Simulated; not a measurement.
# Charge state −1 of V_C in C (Fd-3m), part 2 of 2

Aim: the structure, spin and electronic states of V_C in C (Fd-3m) with charge −1. The model is a cell of 128 host atoms with 1 C taken out.

Plane-wave PAW DFT, PBEsol; relaxation and single points of a defect supercell at fixed charge in a uniform background.

So far: The structure; Relaxing the atoms, PBEsol.

## Step 3: Single point on the relaxed structure

Level of this step: plane-wave PAW DFT, PBEsol; single point of a charged defect supercell on the structure relaxed with PBEsol; PAW set soft_1.

The relaxed structure is kept and the sampling changed to a 2×2×2 shifted mesh. This run also reports how far each state near the gap is spread, and the spin density at the nuclei.

The sampling is now a 2×2×2 shifted mesh.

qm1_M1.point/input.yaml

```yaml
crystal:
  checkpoint: "../qm1_M1.relax.run"
  host: checkpoint
total_charge: -1
basis:
  ecutwfc: 420
  xc_grid: 2
hamiltonian:
  xc: pbesol
  pseudopotentials: { kind: paw, paw: { folder: soft_1 }, xc_functional: pbe }
kpoints:
  mp_grid: { grid: [2, 2, 2], shift: [0.5, 0.5, 0.5] }
magnetization:
  spin_polarized: true
  initial_magnetization: 1
  spin_locking: { lock_magnetization: hard }
scf:
  occupations: { method: fermi_dirac, width: 0.01 }
  max_iter: 100
output:
  forces: true
  eigenvalues: true
  charged_corrections:
    epsilon: 5.87
    static_epsilon: 5.87
    defect_position: [0.5, 0.5, 0.5]
  eigenstates: { localisation: true }
  populations: true
  efg: {}
checkpoint:
  read: "../qm1_M1.relax.run"
  write: "../qm1_M1.point.run"
  compress: false
  write_wavefunctions: false
  write_every: 100000
```

Run with:

```console
> dft run input.yaml --threads 8 --pin off --max-ram 15073MiB --backend cpu --events-out ev --progress --plain --runs-dir out
```

Numbers of over 12 decimals in the logs are rounded to 6 here.

Log:

```text
[...]
Warning: at least one further symmetry operation maps every atom of the structure, as the run holds it, onto an atom to within 2.36e-5 (fractional), and is not used: no operation is sought that the atoms, as the run holds them, miss by more than 2.00e-5, [...]
crystal.checkpoint: the structure is that of <dir>, a `relax` run, at its step 6: its result, under pbesol at a charge of -1 e; 127 atoms read, 0 with a starting moment; crystal.structure_sha256 for this input is
[...]
Crystal: 127 atoms, lattice volume = 718.100 Å³
Basis set: ecut = 420 eV, 14163 PW (Γ), exchange–correlation on 144×144×144 points (8 copies of the dense FFT grid, shifted against one another)
Bands: 382, of which v1, the nominal top of the filled ones, is band 255 counted from 1 (254 counted from 0)
Symmetry: 1 space group operations
[...]
k-points: 4 of 8 (time reversal used)
[...]
Starting moments: Σ|m| = 1 μB on 127 of 127 sites; this step starts from the density that it was given
[...]
iter 1 solved again at ethr=8.26e-6 eV; its pass at ethr=3.10e-3 eV (dr2=4.21e-2 eV) is discarded
[...]
SCF iter   8: F=-31305.244741 eV  HF=-31305.244741 eV  |F-HF|=7.69e-9  |Δ(HF+E_count)|=   1.10e-7  Δρ=8.63e-7 (↑8.63e-7 ↓8.50e-7)  dr2=1.43e-8  dr2_m=2.30e-9  M=1.000 μB ∫|m|=2.695 μB  ethr=1.96e-11  ⟨swp⟩=11.4  Hψ=14409  notcnv=0
SCF 1 converged in 8 iterations: F = -31305.244741 eV  dr2 = 1.43e-8
[...]
SCF converged after 8 iterations
Stability checked in part: among states of this total moment the steps that led to this state did not find it unstable. No probe was made; neither looks for a lower state of another moment (fixed_total_moment; see scf.lower_state_search)
Magnetization: 1.0000 μB (255.0000 up, 254.0000 down)
Absolute magnetization: 2.6994 μB (∫|ρ↑−ρ↓|, with the PAW one-centre terms)
[...]
Per-site moments (μB) at R_I (Å): [(-5.3819833644754716e-5, 0.634739), (0.000218476, 0.634659), (-9.085483245864823e-6, 0.634659), [... 124 left out ...]
Free energy (F): -31305.244741 eV
[...]
Internal energy: -31305.244741 eV  (E = F + TS)
E sigma→0 (E₀):  -31305.244741 eV
Fermi energy:    15.385659 (↑ 15.363546, ↓ 15.464819) eV
[...]
--- Forces (eV/Å), atoms counted from 1 ---
  atom   1  C      0.03602133     0.03360069     0.03426936
  atom   2  C     -0.03555566    -0.03299264    -0.03374729
  [... 51 atoms left out ...]
  atom  54  C      0.04292792     0.15750472     0.15756827
  [... 22 atoms left out ...]
  atom  77  C      0.02743013     0.03009597     0.03915712
  atom  78  C     -0.00867030    -0.13480869     0.13783297
  atom  79  C     -0.02531770     0.04536032     0.01094089
  [... 4 atoms left out ...]
  atom  84  C     -0.00931446     0.13507577    -0.13579112
  atom  85  C     -0.01654336    -0.17429573    -0.17670524
  atom  86  C      0.04656602     0.04360857    -0.01551283
  [... 5 atoms left out ...]
  atom  92  C      0.04812723    -0.01476777     0.04377664
  [... 15 atoms left out ...]
  atom 108  C      0.03150368     0.01669042    -0.03490387
  [... 5 atoms left out ...]
  atom 114  C      0.03032485    -0.03216127     0.01437857
  [... 13 atoms left out ...]
  max |Σ_I F_I| component: 9.92e-6 eV/Å
--- PAW observables at the nuclei: V_zz in 10²¹ V/m², potentials from the cell's mean, atoms counted from 1 ---
  [... 106 lines on atoms farther from the defect left out ...]
  atom  54  C  V_zz =    -0.907067   η = 0.0722   by run symmetry: allowed
            electrostatic potential = -420.296717 V   contact ρ = 860.690454 e/Å³   contact ρ_s (e/Å³): all electrons -1.210024, valence -1.682756
  [... 44 lines on atoms farther from the defect left out ...]
  atom  77  C  V_zz =    -0.725624   η = 0.4936   by run symmetry: allowed
[...]
atom  78  C  V_zz =    -1.526365   η = 0.0298   by run symmetry: allowed
[...]
atom  79  C  V_zz =    -0.750720   η = 0.4623   by run symmetry: allowed
[...]
atom  84  C  V_zz =    -1.527250   η = 0.0303   by run symmetry: allowed
[...]
atom  85  C  V_zz =    -1.651804   η = 0.0595   by run symmetry: allowed
[...]
atom  86  C  V_zz =    -0.753457   η = 0.4729   by run symmetry: allowed
[...]
atom  92  C  V_zz =    -0.753830   η = 0.4731   by run symmetry: allowed
[...]
atom 108  C  V_zz =    -0.745942   η = 0.5427   by run symmetry: allowed
[...]
atom 114  C  V_zz =    -0.746199   η = 0.5408   by run symmetry: allowed
[...]
--- Charged-cell corrections in eV (Makov–Payne, q = -1.000 e, ε = 5.870) ---
[...]
E_corr1          = +0.395605  (monopole, q²α_M/2εL)
[...]
--- Band table (eV; the first three rows and the last of 8) ---
[...]
[... further k-points left out ...]
--- Löwdin populations: 127 sites ---
  site symbol       q [e]    m [muB]
     0      C      3.9922    -0.0001
     1      C      3.9922     0.0004
  [... 51 atoms left out ...]
    53      C      4.0576    -0.6493
  [... 22 atoms left out ...]
    76      C      3.9830    -0.0113
    77      C      4.1120     0.4958
    78      C      3.9827    -0.0114
  [... 4 atoms left out ...]
    83      C      4.1120     0.4956
    84      C      4.1186     0.4800
    85      C      3.9823    -0.0108
  [... 5 atoms left out ...]
    91      C      3.9823    -0.0108
  [... 15 atoms left out ...]
   107      C      3.9813    -0.0226
  [... 5 atoms left out ...]
   113      C      3.9813    -0.0225
  [... 13 atoms left out ...]
  spilling = 0.003413 (of n_electrons = 509.000000)
```

Wall time 4.4 min (8 threads of Arm Neoverse N1, shared host); peak memory 9.1 GiB.

Under PBEsol at a 2×2×2 shifted mesh the largest force component on this structure is 0.18 eV/Å, so it isn't at rest in these settings.

From eigenstates.tsv, first k-point; energies on the run's zero. The participation number counts the atoms that a state is spread over, of 127; bands count from 0.

| spin | band | energy (eV) | occupation | participation | largest share on | share |
| --- | --- | --- | --- | --- | --- | --- |
| down | 248 | 12.029 | 1.00 | 114.7 | C4 | 0.01 |
| down | 249 | 12.166 | 1.00 | 16.9 | C54 | 0.16 |
| down | 250 | 12.489 | 1.00 | 120.8 | C85 | 0.02 |
| down | 251 | 12.935 | 1.00 | 117.1 | C78 | 0.02 |
| down | 252 | 12.954 | 1.00 | 119.9 | C109 | 0.01 |
| down | 253 | 15.170 | 1.00 | 6.8 | C54 | 0.35 |
| down | 254 | 15.936 | 0.00 | 6.6 | C85 | 0.35 |
| down | 255 | 16.133 | 0.00 | 5.7 | C84 | 0.29 |
| down | 256 | 17.916 | 0.00 | 118.8 | C126 | 0.01 |
| down | 257 | 17.916 | 0.00 | 116.9 | C95 | 0.01 |
| down | 258 | 17.931 | 0.00 | 116.0 | C43 | 0.02 |
| up | 249 | 12.022 | 1.00 | 114.1 | C85 | 0.02 |
| up | 250 | 12.456 | 1.00 | 119.3 | C85 | 0.02 |
| up | 251 | 12.912 | 1.00 | 114.9 | C78 | 0.02 |
| up | 252 | 12.941 | 1.00 | 118.5 | C54 | 0.02 |
| up | 253 | 14.938 | 1.00 | 5.2 | C85 | 0.41 |
| up | 254 | 15.126 | 1.00 | 5.8 | C84 | 0.29 |
| up | 255 | 15.918 | 0.00 | 4.3 | C54 | 0.47 |
| up | 256 | 17.903 | 0.00 | 117.8 | C126 | 0.01 |
| up | 257 | 17.916 | 0.00 | 119.3 | C95 | 0.01 |
| up | 258 | 17.924 | 0.00 | 116.8 | C43 | 0.02 |
| up | 259 | 17.958 | 0.00 | 116.5 | C68 | 0.01 |

Under PBEsol at the first k-point of a 2×2×2 shifted mesh, the highest filled state is spin down, spread over 7 of 127 atoms, and the lowest empty one, 0.75 eV above it, is spin up, spread over 4 of 127 atoms.

Löwdin populations of the atoms near the centre, and their excess over far atoms of the same element, which can also hold differences between inequivalent host sites (the log counts sites from 0):

| atom | distance from the centre (Å) | electrons | excess |
| --- | --- | --- | --- |
| C78 | 1.63 | 4.112 | 0.120 |
| C85 | 1.64 | 4.119 | 0.126 |
| C84 | 1.64 | 4.112 | 0.120 |
| C54 | 1.67 | 4.058 | 0.065 |
| C108 | 2.49 | 3.981 | -0.011 |
| C86 | 2.49 | 3.982 | -0.010 |
| C77 | 2.50 | 3.983 | -0.009 |
| C79 | 2.50 | 3.983 | -0.010 |

The largest moments in the atoms' spheres: C54 -0.28, C78 0.22, C84 0.22, C85 0.21, C22 -0.02, C30 -0.02 μB.

## Step 4: Outcome

```
charge                                                                 : −1
total moment                                                           : 1.00 μB, locked in the input
energy over the lowest state of this charge, uncorrected               : 0.18 eV
energy gained in the first finished relaxation of this state as set up : 7.82 eV, from the randomly displaced start
largest displacement from the ideal sites                              : 0.13 Å
atoms nearest to the centre                                            : C 1.63, C 1.64, C 1.64, C 1.67, C 2.49, C 2.49, C 2.50, C 2.50, C 2.50, C 2.50, C 2.50, C 2.50, C 2.50, C 2.50 Å
correction by place-levels, image charge and alignment (PBEsol)        : 0.54 eV
highest filled state at the first k-point                              : spin down, spread over 7 of 127 atoms
lowest empty state at the first k-point                                : 0.75 eV above it, spin up, spread over 4 of 127 atoms
```

With three holes on this vacancy, spin 3/2 (3 μB) is the likely ground state, so this state at a lower moment may be an excited one. place-levels (PBEsol) holds charge −1 at 3 μB (lowest) and 1 μB (0.18 eV over the lowest), and puts (0/−1) at 1.77 eV and (−1/−2) at 3.68 eV above the valence top, with a gap of 4.02 eV. At charge −1 the cell relaxes by 7.82 eV from its start (a figure that depends in part on that start) in its first finished relaxation; after the last one (PBEsol) atoms stand up to 0.13 Å from the ideal sites; at the first k-point the highest filled state is spread over 7 of 127 atoms and the lowest empty one lies 0.75 eV above it. Another run of this charge, with another spin or start, lies 0.18 eV lower under PBEsol at a 2×2×2 shifted mesh, a margin that sampling or further relaxation can turn. The energy fell by 7.821 eV from the randomly displaced start; against the sites as typed, C54 ends farthest off, by 0.13 Å, once the mean shift is taken out. Limits: PBEsol makes the gap too small and tends to spread out bound carriers; force components of up to 0.18 eV/Å remain in a run at the final settings.

[Logs are printed without paths, hosts, clocks, repeated set-up lines and the standing remarks that a program may print on its own settings, such as how far it seeks lower states.]

[Hosts, paths, dates, database ids (printed as entryN), source tags and the programs' standing remarks are cut or masked in the printed files.]

[A defect's name tells the site on which it was built; relaxed atoms can leave that site.]

[For some hosts the program warned that the k-mesh of the response run may be too coarse for force constants and the static dielectric constant; such warnings are not shown here.]
